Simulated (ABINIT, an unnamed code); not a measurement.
## GdP (Fm-3m): zone-centre phonons

Wanted: the vibrations of GdP (Fm-3m) at Γ, by two programs.

Main program and level: ABINIT 10.8.3; DFT PBE, scalar-relativistic, plane waves, PseudoDojo norm-conserving, 4f in core pseudopotentials.

## (1) The structure

Symmetry: Fm-3m, No. 225, cubic system. Conventional cell: a = 5.724 Å, b = 5.724 Å, c = 5.724 Å, α = 90.00°, β = 90.00°, γ = 90.00°. Gd has 6 P at 2.86 Å nearest. Nearest to P lie 6 Gd at 2.86 Å. Farther neighbours are not listed.

## (2) Relaxation

The harmonic expansion needs vanishing forces, and a free crystal bears no stress, so cell and atoms are brought to rest. Stress is more sensitive to the basis than forces are: the last 3 Ha under the cutoff are smoothed with ecutsm, and the cutoff is raised above that of the later runs.

The starting cell comes from a relaxation made beforehand in the unnamed code (PBE, NC, 4f in core).

relax.abi

```
# relaxation
ionmov 2
optcell 2
dilatmx 1.08
ntime 40
tolmxf 1.0d-05
tolvrs 1.0d-14
prtwf 0
prtden 0
chksymtnons 0

# basis, mesh and filling
ecut 28.0
ecutsm 3.0
ngkpt 10 10 10
nshiftk 1
shiftk 0.0 0.0 0.0
istwfk *1
occopt 7
tsmear 0.01
nband 14
nstep 100
diemac 1000000.0
prtebands 0
prtgsr 0
useylm 1

# cell and atoms
acell 7.648829226 7.648829226 7.648829226
rprim 
    0.0 0.7071067812 0.7071067812
    0.7071067812 0.0 0.7071067812
    0.7071067812 0.7071067812 0.0
ntypat 2
znucl 64 15
natom 2
typat 1 2
xred 
    0.0 0.0 0.0
    0.5 0.5 0.5
pp_dirpath "./pseudo"
pseudos "Gd.upf, P.upf"
```

Started as:

```
> OMP_NUM_THREADS=1 mpirun -n 4 abinit relax.abi > relax.log
```

Numbers of over 12 decimals in the logs are rounded to 6 here.

relax.abo, the main output file:

```text
[banners, grids, parts of the stress and lines that vanish by symmetry left out]
- input  file    -> relax.abi
- output file    -> relax.abo
- root for input  files -> relaxi
[...]
Symmetries : space group Fm -3 m (#225); Bravais cF (face-center cubic)
[...]
mpw =        2840          nfft =       64000          nkpt =          47
[...]
== DATASET  1 ==================================================================
[...]
cutoff_energies: {ecut:  28.0, pawecutdg:  -1.0, }
[...]
ETOT  1  -48.542648128096    -4.854E+01 2.200E+01 1.550E+02
 ETOT  2  -48.643120320022    -1.005E-01 4.176E+00 3.419E+01
 ETOT  3  -48.647839193408    -4.719E-03 7.905E-01 4.242E-01
 ETOT  4  -48.647918196066    -7.900E-05 6.148E-01 2.287E-02
 ETOT  5  -48.647923801924    -5.606E-06 8.555E-02 1.192E-03
[...]
At SCF step   22       vres2   =  7.16E-17 < tolvrs=  1.00E-14 =>converged.
[...]
sigma(1 1)=  1.06693743E-06  sigma(3 2)=  0.00000000E+00
  sigma(2 2)=  1.06693743E-06  sigma(3 1)=  0.00000000E+00
  sigma(3 3)=  1.06693743E-06  sigma(2 1)=  0.00000000E+00
[...]
convergence: {deltae:  3.197E-13, res2:  7.157E-17, residm:  7.104E-04, diffor: null, }
etotal    :  -4.86479243E+01
[...]
ETOT  1  -48.647924347061    -4.865E+01 4.229E-04 2.294E-04
[...]
At SCF step    9       vres2   =  1.72E-15 < tolvrs=  1.00E-14 =>converged.
[...]
sigma(1 1)=  7.95744844E-07  sigma(3 2)=  0.00000000E+00
  sigma(2 2)=  7.95744844E-07  sigma(3 1)=  0.00000000E+00
  sigma(3 3)=  7.95744844E-07  sigma(2 1)=  0.00000000E+00
[...]
convergence: {deltae: -1.336E-12, res2:  1.716E-15, residm:  1.543E-05, diffor: null, }
etotal    :  -4.86479244E+01
[...]
ETOT  1  -48.647924189162    -4.865E+01 1.426E-05 1.974E-03
[...]
ETOT  9  -48.647924408037     2.416E-13 2.608E-05 1.346E-14
 ETOT 10  -48.647924408035     1.670E-12 1.197E-05 1.372E-15
 At SCF step   10       vres2   =  1.37E-15 < tolvrs=  1.00E-14 =>converged.
[...]
sigma(1 1)= -3.57623370E-10  sigma(3 2)=  0.00000000E+00
  sigma(2 2)= -3.57623368E-10  sigma(3 1)=  0.00000000E+00
  sigma(3 3)= -3.57623371E-10  sigma(2 1)=  0.00000000E+00
[...]
convergence: {deltae:  1.670E-12, res2:  1.372E-15, residm:  1.197E-05, diffor: null, }
etotal    :  -4.86479244E+01
[...]
At Broyd/MD step   3, gradients are converged :
[...]
sigma(1 1)= -3.57623370E-10  sigma(3 2)=  0.00000000E+00
  sigma(2 2)= -3.57623368E-10  sigma(3 1)=  0.00000000E+00
  sigma(3 3)= -3.57623371E-10  sigma(2 1)=  0.00000000E+00
[...]
- sigma(1 1)= -1.05216428E-05  sigma(3 2)=  0.00000000E+00
- sigma(2 2)= -1.05216427E-05  sigma(3 1)=  0.00000000E+00
- sigma(3 3)= -1.05216428E-05  sigma(2 1)=  0.00000000E+00
[...]
fcart     -0.0000000000E+00 -0.0000000000E+00 -0.0000000000E+00
           strten     -3.5762337015E-10 -3.5762336755E-10 -3.5762337102E-10
================================================================================

[key lines of the parts left out:]
pressure_GPa:   1.0522E-05
Total energy (etotal) [Ha]= -4.86479244080354E+01
```

Elapsed: 69 s, on 4 MPI ranks of Intel Xeon at 2.70GHz, shared host; 4.6 min of CPU time.

Little changed from the start: no atom moved by 0.005 Å and no cell edge by 0.1 %.

Numbers from this step:

```yaml
volume_per_atom: 23.44 Å³
pressure: 1.05e-5 GPa
gap_on_the_k_mesh: 0 eV
```

## (3) Ground state

First-order wavefunctions inherit every error of the ground state, hence the very tight tolvrs. Occupations are smeared.

gs.abi

```
# ground state
tolvrs 1.0d-16
prtden 1
prtwf 1

# basis, mesh and filling
ecut 22.0
ngkpt 12 12 12
nshiftk 1
shiftk 0.0 0.0 0.0
istwfk *1
occopt 7
tsmear 0.01
nband 14
nstep 100
diemac 1000000.0
prtebands 0
prtgsr 0
useylm 1

# cell and atoms
acell 7.647866298 7.647866298 7.647866298
rprim 
    0.0 0.7071067812 0.7071067812
    0.7071067812 0.0 0.7071067812
    0.7071067812 0.7071067812 0.0
ntypat 2
znucl 64 15
natom 2
typat 1 2
xred 
    0.0 0.0 0.0
    0.5 0.5 0.5
pp_dirpath "./pseudo"
pseudos "Gd.upf, P.upf"
```

Started as:

```
> OMP_NUM_THREADS=1 mpirun -n 4 abinit gs.abi > gs.log
```

gs.abo, the main output file:

```text
[banners, grids, parts of the stress and lines that vanish by symmetry left out]
- input  file    -> gs.abi
- output file    -> gs.abo
- root for input  files -> gsi
[...]
Symmetries : space group Fm -3 m (#225); Bravais cF (face-center cubic)
[...]
mpw =        1588          nfft =       46656          nkpt =          72
[...]
== DATASET  1 ==================================================================
[...]
cutoff_energies: {ecut:  22.0, pawecutdg:  -1.0, }
[...]
ETOT  1  -48.566109226899    -4.857E+01 1.526E+01 1.128E+02
 ETOT  2  -48.642987213935    -7.688E-02 9.972E+00 2.488E+01
 ETOT  3  -48.647727920755    -4.741E-03 2.109E+00 2.665E-01
 ETOT  4  -48.647811241352    -8.332E-05 6.923E-01 1.174E-02
 ETOT  5  -48.647817219061    -5.978E-06 4.356E-01 1.048E-03
[...]
ETOT 17  -48.647817954022    -4.121E-13 2.706E-02 9.882E-15
 ETOT 18  -48.647817954022    -1.137E-13 2.540E-02 5.122E-17
 At SCF step   18       vres2   =  5.12E-17 < tolvrs=  1.00E-16 =>converged.
[...]
sigma(1 1)=  5.50074148E-06  sigma(3 2)=  0.00000000E+00
  sigma(2 2)=  5.50074148E-06  sigma(3 1)=  0.00000000E+00
  sigma(3 3)=  5.50074148E-06  sigma(2 1)=  0.00000000E+00
[...]
convergence: {deltae: -1.137E-13, res2:  5.122E-17, residm:  2.540E-02, diffor: null, }
etotal    :  -4.86478180E+01
[...]
sigma(1 1)=  5.50074148E-06  sigma(3 2)=  0.00000000E+00
  sigma(2 2)=  5.50074148E-06  sigma(3 1)=  0.00000000E+00
  sigma(3 3)=  5.50074148E-06  sigma(2 1)=  0.00000000E+00
[...]
- sigma(1 1)=  1.61837402E-01  sigma(3 2)=  0.00000000E+00
- sigma(2 2)=  1.61837402E-01  sigma(3 1)=  0.00000000E+00
- sigma(3 3)=  1.61837402E-01  sigma(2 1)=  0.00000000E+00
[...]
fcart     -0.0000000000E+00 -0.0000000000E+00 -0.0000000000E+00
           strten      5.5007414791E-06  5.5007414791E-06  5.5007414791E-06
================================================================================

[key lines of the parts left out:]
pressure_GPa:  -1.6184E-01
```

Elapsed: 27 s, on 4 MPI ranks; 1.8 min of CPU time.

Numbers from this step:

| Property | Result |
| --- | --- |
| pressure | -0.1618 GPa |

The cell stands at -0.16 GPa: the relaxation ran with a smoothed and higher cutoff and on another k mesh.

## (4) Linear response at Γ

At q = 0 one unit cell holds all displacements. The response is solved for single atoms along the cell's directions, and symmetry skips those that follow from others. The crystal is treated as a metal, which screens a static field, so no field response is asked.

dfpt_gamma.abi

```

# common to the responses
getwfk_filepath "gso_WFK"
kptopt 2
nqpt 1
qpt 0.0 0.0 0.0
asr 0
chneut 0

# displacements
rfphon 1
rfatpol 1 2
rfdir 1 1 1
tolvrs 1.0d-10
prtwf 0

# basis, mesh and filling
ecut 22.0
ngkpt 12 12 12
nshiftk 1
shiftk 0.0 0.0 0.0
istwfk *1
occopt 7
tsmear 0.01
nband 14
nstep 100
diemac 1000000.0
prtebands 0
prtgsr 0
useylm 1

# cell and atoms
acell 7.647866298 7.647866298 7.647866298
rprim 
    0.0 0.7071067812 0.7071067812
    0.7071067812 0.0 0.7071067812
    0.7071067812 0.7071067812 0.0
ntypat 2
znucl 64 15
natom 2
typat 1 2
xred 
    0.0 0.0 0.0
    0.5 0.5 0.5
pp_dirpath "./pseudo"
pseudos "Gd.upf, P.upf"
```

Started as:

```
> OMP_NUM_THREADS=1 mpirun -n 4 abinit dfpt_gamma.abi > dfpt_gamma.log
```

dfpt_gamma.abo, the main output file:

```text
[banners, grids, parts of the stress and lines that vanish by symmetry left out]
- input  file    -> dfpt_gamma.abi
- output file    -> dfpt_gamma.abo
- root for input  files -> dfpt_gammai
- root for output files -> dfpt_gammao

 Symmetries : space group Fm -3 m (#225); Bravais cF (face-center cubic)
================================================================================
 Values of the parameters that define the memory need of the present run (RF).
     intxc =       0      iscf =       7    lmnmax =      25     lnmax =       7
     mgfft =      36  mpssoang =       4    mqgrid =    3001     natom =       2
  nloc_mem =       1    nspden =       1   nspinor =       1    nsppol =       1
      nsym =      48    n1xccc =    2501    ntypat =       2    occopt =       7
   xclevel =       2
-    mband =          14        mffmem =           1         mkmem =         217
-   mkqmem =         217        mk1mem =         217           mpw =        1588
      nfft =       46656          nkpt =         868
- my_mband =          14
================================================================================
================================================================================

--------------------------------------------------------------------------------
------------- Echo of variables that govern the present computation ------------
--------------------------------------------------------------------------------
-
- outvars: echo of selected default values
-   iomode0 =  0 , fftalg0 =312 , wfoptalg0 =  0
-
- outvars: echo of global parameters not present in the input file
-  max_nthreads =    1
-
 -outvars: echo values of preprocessed input variables
 [... echo left out ...]
================================================================================

 chkinp: Checking input parameters for consistency.

[...]
== DATASET  1 ==================================================================
-   mpi_nproc: 4, omp_nthreads: 1 (-1 if OMP is not activated)

--- !DatasetInfo
iteration_state: {dtset: 1, }
dimensions: {natom: 2, nkpt: 868, mband: 14, nsppol: 1, nspinor: 1, nspden: 1, mpw: 1588, }
cutoff_energies: {ecut:  22.0, pawecutdg:  -1.0, }
electrons: {nelect:   1.60000000E+01, charge:   0.00000000E+00, occopt:   7.00000000E+00, tsmear:   1.00000000E-02, }
meta: {optdriver: 1, rfphon: 1, }
...

 mkfilename: getwfk from: gso_WFK

 Real(R)+Recip(G) space primitive vectors, cartesian coordinates (Bohr,Bohr^-1):
 R(1)=  0.0000000  5.4078581  5.4078581  G(1)= -0.0924580  0.0924580  0.0924580
 R(2)=  5.4078581  0.0000000  5.4078581  G(2)=  0.0924580 -0.0924580  0.0924580
 R(3)=  5.4078581  5.4078581  0.0000000  G(3)=  0.0924580  0.0924580 -0.0924580
 Unit cell volume ucvol=  3.1630486E+02 bohr^3
 Angles (23,13,12)=  6.00000000E+01  6.00000000E+01  6.00000000E+01 degrees
 setup1 : take into account q-point for computing boxcut.

 getcut: wavevector=  0.0000  0.0000  0.0000  ngfft=  36  36  36
         ecut(hartree)=     22.000   => boxcut(ratio)=   2.22939

 getcut : COMMENT -
  Note that boxcut > 2.2 ; recall that boxcut=Gcut(box)/Gcut(sphere) = 2
  is sufficient for exact treatment of convolution.
  Such a large boxcut is a waste : you could raise ecut
  e.g. ecut=   27.335951 Hartrees makes boxcut=2

--- Pseudopotential description ------------------------------------------------
- pspini: atom type   1  psp file is ./pseudo/Gd.upf

- pspini: atom type   2  psp file is ./pseudo/P.upf

   5.98962035E+02                                ecore*ucvol(ha*bohr**3)
--------------------------------------------------------------------------------

 ==>  initialize data related to q vector <==

 The list of irreducible perturbations for this q vector is:
    1)    idir= 1    ipert=   1
    2)    idir= 1    ipert=   2

[...]
The perturbation idir=   2  ipert=   1 is
 symmetric of a previously calculated perturbation.
 So, its SCF calculation is not needed.

 The perturbation idir=   3  ipert=   1 is
 symmetric of a previously calculated perturbation.
 So, its SCF calculation is not needed.

 The perturbation idir=   2  ipert=   2 is
 symmetric of a previously calculated perturbation.
 So, its SCF calculation is not needed.

 The perturbation idir=   3  ipert=   2 is
 symmetric of a previously calculated perturbation.
 So, its SCF calculation is not needed.

--------------------------------------------------------------------------------
 Perturbation wavevector (in red.coord.)   0.000000  0.000000  0.000000
 Perturbation : displacement of atom   1   along direction   1
 Found     4 symmetries that leave the perturbation invariant.

[...]
dfpt_looppert : total number of electrons, from k and k+q
  fully or partially occupied states are    1.600000E+01 and    1.600000E+01.
 Initialisation of the first-order wave-functions :
  ireadwf=   0

--- !BeginCycle
iteration_state: {dtset: 1, }
solver: {iscf: 7, nstep: 100, nline: 4, wfoptalg: 0, }
tolerances: {tolvrs: 1.00E-10, }
...

     iter   2DEtotal(Ha)        deltaE(Ha) residm    vres2
-ETOT  1   14.468203949822     -4.323E+03 1.875E+03 8.028E+02
 ETOT  2   3.022310     -1.145E+01 1.735E+02 9.635E+01
 ETOT  3   2.751018     -2.713E-01 1.118E+01 9.160E+00
 ETOT  4   2.736464     -1.455E-02 1.001E+01 3.653E-01
 ETOT  5   2.735384     -1.081E-03 1.630E+00 6.426E-02
[...]
At SCF step   13       vres2   =  4.89E-11 < tolvrs=  1.00E-10 =>converged.
[...]
Mean square residual over all n,k,spin=   43.978E-08; max=  74.246E-05

 Thirteen components of 2nd-order total energy (hartree) are
 1,2,3: 0th-order hamiltonian combined with 1st-order wavefunctions
     kin0=   7.41759047E+02 eigvalue=   1.27377812E+02  local=  -4.15873276E+02
 4,5,6: 1st-order hamiltonian combined with 1st and 0th-order wfs
 loc psp =  -1.64309998E+03  Hartree=   4.03159088E+02     xc=  -1.07383110E+02
 note that "loc psp" includes a xc core correction that could be resolved
 7,8,9: eventually, occupation + non-local contributions
    edocc=   2.19801219E+02     enl0=   3.36631536E+03   enl1=  -7.02721231E+03
 1-9 gives the relaxation energy (to be shifted if some occ is /=2.0)
   erelax=  -4.33515615E+03
 10,11,12 Non-relaxation  contributions : frozen-wavefunctions and Ewald
 fr.local=   7.66302026E+02 fr.nonlo=   3.51595942E+03  Ewald=   4.26016098E+01
 13,14 Frozen wf xc core corrections (1) and (2)
 frxc 1  =  -1.59126678E+02  frxc 2 =   1.72155025E+02
 Resulting in :
 2DEtotal=    0.2735255713E+01 Ha. Also 2DEtotal=    0.744300996961E+02 eV
    (2DErelax=   -4.3351561464E+03 Ha. 2DEnonrelax=    4.3378914021E+03 Ha)
    (  non-var. 2DEtotal :    2.7352573694E+00 Ha)

[...]
Perturbation wavevector (in red.coord.)   0.000000  0.000000  0.000000
 Perturbation : displacement of atom   2   along direction   1
 Found     4 symmetries that leave the perturbation invariant.

--------------------------------------------------------------------------------

--------------------------------------------------------------------------------

 dfpt_looppert : total number of electrons, from k and k+q
  fully or partially occupied states are    1.600000E+01 and    1.600000E+01.
 Initialisation of the first-order wave-functions :
  ireadwf=   0

--- !BeginCycle
iteration_state: {dtset: 1, }
solver: {iscf: 7, nstep: 100, nline: 4, wfoptalg: 0, }
tolerances: {tolvrs: 1.00E-10, }
...

     iter   2DEtotal(Ha)        deltaE(Ha) residm    vres2
-ETOT  1   4.394889     -2.047E+02 5.477E+01 2.159E+03
[...]
ETOT 11   2.727561     -1.549E-11 1.452E-03 9.132E-10
 ETOT 12   2.727561     -2.672E-12 3.040E-04 2.290E-11

 At SCF step   12       vres2   =  2.29E-11 < tolvrs=  1.00E-10 =>converged.
[...]
Mean square residual over all n,k,spin=   72.165E-08; max=  30.400E-05

 Thirteen components of 2nd-order total energy (hartree) are
 1,2,3: 0th-order hamiltonian combined with 1st-order wavefunctions
     kin0=   1.70960835E+02 eigvalue=  -8.46979880E+00  local=  -1.09241384E+02
 4,5,6: 1st-order hamiltonian combined with 1st and 0th-order wfs
 loc psp =  -1.31351342E+02  Hartree=   5.32295955E+01     xc=  -1.96441923E+01
 note that "loc psp" includes a xc core correction that could be resolved
 7,8,9: eventually, occupation + non-local contributions
    edocc=   1.81427922E+01     enl0=   1.01392897E+02   enl1=  -2.81390144E+02
 1-9 gives the relaxation energy (to be shifted if some occ is /=2.0)
   erelax=  -2.06370742E+02
 10,11,12 Non-relaxation  contributions : frozen-wavefunctions and Ewald
 fr.local=   2.62130334E+01 fr.nonlo=   1.46598512E+02  Ewald=   4.26016098E+01
 13,14 Frozen wf xc core corrections (1) and (2)
 frxc 1  =  -2.27837730E+01  frxc 2 =   1.64689208E+01
 Resulting in :
 2DEtotal=    0.2727561166E+01 Ha. Also 2DEtotal=    0.742207203967E+02 eV
    (2DErelax=   -2.0637074225E+02 Ha. 2DEnonrelax=    2.0909830342E+02 Ha)
    (  non-var. 2DEtotal :    2.7275603947E+00 Ha)

[...]
---- first-order wavefunction calculations are completed ----

 ==> Compute Derivative Database <==

 [... matrices left out ...]
  Phonon wavevector (reduced coordinates) :  0.00000  0.00000  0.00000
 Phonon energies in Hartree :
   1.692860E-05  1.692860E-05  1.692860E-05  9.943738E-04  9.943738E-04
   9.943738E-04
 Phonon frequencies in cm-1    :
-  3.715399E+00  3.715399E+00  3.715399E+00  2.182398E+02  2.182398E+02
-  2.182398E+02

== END DATASET(S) ==============================================================
================================================================================

 -outvars: echo values of variables after computation
            acell      7.6478662980E+00  7.6478662980E+00  7.6478662980E+00 Bohr
           etotal      2.7275611660E+00
            fcart      0.0000000000E+00  0.0000000000E+00  0.0000000000E+00
           strten      0.0000000000E+00  0.0000000000E+00  0.0000000000E+00
================================================================================
```

It took 2.9 min on 4 MPI ranks.

This step gave:

```yaml
largest_acoustic_frequency_at_the_zone_centre_before_the_sum_rule: 3.72 cm⁻¹
highest_optical_zone_centre_mode_no_lo_to_term: 218.2 cm⁻¹
lowest_optical_zone_centre_mode: 218.2 cm⁻¹
```

The acoustic modes at Γ come out as far as 3.7 cm⁻¹ from zero, where they should vanish, a small numerical error.

(Part 1 of 2 ends here.)

[Host names and launcher messages were left out of these logs when they were recorded.]

[Logs are printed without paths, hosts, clocks, repeated set-up lines and the standing remarks that a program may print on its own settings, such as how far it seeks lower states.]

[Hosts, paths, dates, database ids (printed as entryN), source tags and the programs' standing remarks are cut or masked in the printed files.]
